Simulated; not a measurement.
# BAs (F-43m): modes against biaxial strain in the (111) plane, part 2 of 2

Aim: how do the optical modes of BAs (F-43m) shift and split under this strain?

DFT PBE, scalar-relativistic, plane waves, PAW; PAW set soft_1.

So far, mean static dielectric tensor (ions relaxed, fixed cell): step 4 (modes at rest) 9.94; step 6 (strain 4 %) 10.4.

## 7. Relaxation of a member: biaxial strain of -4 % in the (111) plane (continued)

Step by step:

```csv
step,energy less that of the first step (eV),largest force component (eV/Å),pressure (GPa),volume (Å³)
1,0.0000,0.0674,11.72,25.81
2,-0.0005,0.0104,11.10,25.89
3,-0.0005,0.0059,11.18,25.88
4,-0.0006,0.0000,11.22,25.87
5*,-0.0006,0.0000,11.23,25.87
```

Relaxation steps marked * repeat the geometry before them on a plane-wave basis chosen anew for their cell, so energy and pressure can jump there.

Forces are held to the 6 operations that the run works with; a distortion that breaks them can't arise in this run.

```
conventional cell, symmetrised  before  after  change
                         a (Å)   3.265  3.265  +0.0 %
                         b (Å)   3.265  3.265  +0.0 %
                         c (Å)   8.387  8.408  +0.2 %
              volume (Å³/atom)   12.90  12.93  +0.2 %
```

Final coordinates:

```cif
data_structure
_symmetry_space_group_name_H-M 'P 1'
_symmetry_Int_Tables_number 1
_cell_length_a 3.3775
_cell_length_b 3.3775
_cell_length_c 3.3775
_cell_angle_alpha 57.801
_cell_angle_beta 57.801
_cell_angle_gamma 57.801
_cell_volume 25.87
loop_
_atom_site_label
_atom_site_type_symbol
_atom_site_fract_x
_atom_site_fract_y
_atom_site_fract_z
_atom_site_occupancy
B1 B 0.99835 0.99835 0.99835 1
As2 As 0.75165 0.75165 0.75165 1
```

This step gave:

| Quantity | Value |
| --- | --- |
| pressure | 11.23 GPa |
| gap on the k-mesh | 0.8416 eV |
| volume per atom | 12.93 Å³ |

The largest force component left is 0.0067 meV/Å.

## 8. Modes of this member: biaxial strain of -4 % in the (111) plane

The zone-centre modes follow for biaxial strain of -4 % in the (111) plane, with the response to a field.

input.yaml

```yaml
crystal:
  lattice:
    - [0.0791421073, 2.3876195583, 2.3876195583]
    - [2.3876195583, 0.0791421073, 2.3876195583]
    - [2.3876195583, 2.3876195583, 0.0791421073]
  atoms:
    - { symbol: B, position: [-0.0016499935, -0.0016499935, -0.0016499935] }
    - { symbol: As, position: [0.7516499935, 0.7516499935, 0.7516499935] }
kpoints:
  mp_grid: { grid: [12, 12, 12] }
hamiltonian:
  xc: pbe
  pseudopotentials: { kind: paw, paw: { folder: soft_1 } }
scf:
  occupations: { method: fixed }
output:
  eigenvalues: true
phonons:
  method: dfpt
  dielectric: true
  rigid_motions: translations
```

Command:

```sh
> dft run input.yaml --threads 4 --pin off --max-ram 10240MiB --backend cpu --events-out ev --progress --plain --runs-dir out
```

Wall time 25 s (4 threads of Arm Neoverse V2, shared host); peak memory 0.86 GiB; 93 s of CPU time.

Numbers from this step:

| Item | Value |
| --- | --- |
| sum-rule residual before enforcement | 1.18e-4 eV/Å² |
| miss of the charge sum rule | 0.002625 e |
| estimated error of the dielectric tensor | 0.03248 |
| estimated error of the Born charges | 0.01733 e |
| highest optical mode at the zone centre (no LO-TO term) | 739.5 cm⁻¹ |
| lowest optical zone-centre mode | 700.0 cm⁻¹ |
| mean high-frequency dielectric constant | 9.686 |
| largest Born charge (third of the trace) | -0.6433 e |
| mean static dielectric constant | 9.844 |
| top of the zone-centre spectrum with the field | 744 cm⁻¹ |

Without the LO-TO term. Patterns of degenerate modes are one choice out of their space. Modes at Γ, with each element's share of the kinetic energy:

```
mode  frequency (cm⁻¹)  symmetry  B %  As %
   1               0.0  acoustic   13    87
   2               0.0  acoustic   13    87
   3               0.0  acoustic   13    87
   4             700.0        A1   87    13
   5             739.5         E   87    13
   6             739.5         E   87    13
```

Transverse modes. Lines of the infrared spectrum (strongest = 100):

| position (cm⁻¹) | label | relative intensity |
| --- | --- | --- |
| 700 | A1 | 34 |
| 740 | E | 100 |

Without the LO-TO term the lowest optical mode is real, 700 cm⁻¹, and the highest lies at 739.5 cm⁻¹.

The log warns of the k mesh: “the force constants stand on the 12×12×12 k-mesh, whose period is 13.98 times the interband length at k = (0.0000, 0.0000, 0.0000), direct gap 2.459 eV, under 14: take them and everything formed from them as unconverged”. So the frequencies of this run count as unconverged too.

## 9. The series together

The members are set side by side, also those not shown above.

Stress is positive in compression; energies are extrapolated to zero smearing, and E0 is that at rest; the axis is the normal of the plane; the edges not held and the atoms are relaxed in each cell. State of the crystal along the series:

```csv
strain (%),in-plane stress (GPa),free strain along [111] (%),E - E0 (meV/atom),gap on mesh (eV),ε∞ along the axis,"ε∞ across the axis, mean",ε0 along the axis,"ε0 across the axis, mean","largest Born charge in size, a third of the trace (e)"
-4,16.84,0.9368,54,0.8416,10.25,9.404,10.38,9.576,0.6433
-3,12.09,0.6867,29.64,0.9683,10.13,9.487,10.25,9.633,0.594
-2,7.707,0.4471,12.85,1.073,10.03,9.59,10.13,9.713,0.5439
-1,3.683,0.2176,3.138,1.154,9.935,9.715,10.03,9.815,0.4931
0,-5.96e-5,0,0,1.213,9.859,9.859,9.938,9.938,0.4413
1,-3.36,-0.2083,2.985,1.171,9.783,10.03,9.851,10.09,0.3887
2,-6.413,-0.4074,11.61,1.13,9.726,10.23,9.784,10.27,0.3353
3,-9.175,-0.5977,25.45,1.092,9.683,10.45,9.73,10.47,0.2812
4,-11.66,-0.7777,44.08,1.059,9.653,10.7,9.692,10.71,0.226
```

Without the LO-TO term; optical modes are counted from below at rest and tracked from member to member by their patterns, and modes that stay within 0.3 cm⁻¹ of each other stand once; labels, where given, are those at rest; the edges not held and the atoms are relaxed in each cell. Optical modes along the series:

```csv
strain (%),"optical mode 1 T2, doublet (cm⁻¹)","optical mode 2 T2, singlet (cm⁻¹)"
-4,739.5,700
-3,724.4,693
-2,709,687
-1,693.2,681.7
0,677.2,677.2
1,661,673.3
2,644.7,670
3,628.4,667.2
4,612,664.7
```

Value and slope at zero strain of a cubic (a lower polynomial where under five rows exist) through the rows within 2 % of rest. Slopes at rest:

```
                      mode  frequency (cm⁻¹)  shift per percent of strain (cm⁻¹)  shift per GPa of compressive stress (cm⁻¹)
optical mode 1 T2, doublet             677.2                               -16.1                                        4.57
optical mode 2 T2, singlet             677.2                               -4.19                                        1.19
```

## 10. Outcome

| Property | Result |
| --- | --- |
| members | 9 |
| highest optical mode at the zone centre (no LO-TO term), at rest | 677.2 cm⁻¹ |
| biaxial modulus in the (111) plane | 352 GPa |
| optical mode 1 T2, doublet, shift per percent | -16.10 cm⁻¹ |
| optical mode 2 T2, singlet, shift per percent | -4.19 cm⁻¹ |

**Reading.** The stress changes by 3.52 GPa for each percent, a biaxial modulus of 352 GPa in the (111) plane. For each percent the free edge responds with -0.21 %. The strain lowers the symmetry: the level at 677.2 cm⁻¹ splits, into 739.5 and 700.0 cm⁻¹ at -4 %. The fastest shift in the table of slopes is -16.1 cm⁻¹ for each percent (optical mode 1 T2, doublet), or 4.6 cm⁻¹ for each GPa of compressive stress. For small strain, the measured shift of a line that Raman or infrared light can see, divided by its slope, estimates the stress, if the state of stress is of this kind. For infrared-active modes these slopes hold for the transverse lines; longitudinal ones carry the field and shift otherwise. With the field response the log warns that the k mesh is coarse for the force constants too, so the frequencies are to be taken as unconverged. These are harmonic frequencies at zero temperature: anharmonic shifts, linewidths and thermal expansion are left out. Only the zone centre was solved, so an instability at another wavevector cannot show here.

[Logs are printed without paths, hosts, clocks, repeated set-up lines and the standing remarks that a program may print on its own settings, such as how far it seeks lower states.]

[Hosts, paths, dates, database ids (printed as entryN), source tags and the programs' standing remarks are cut or masked in the printed files.]
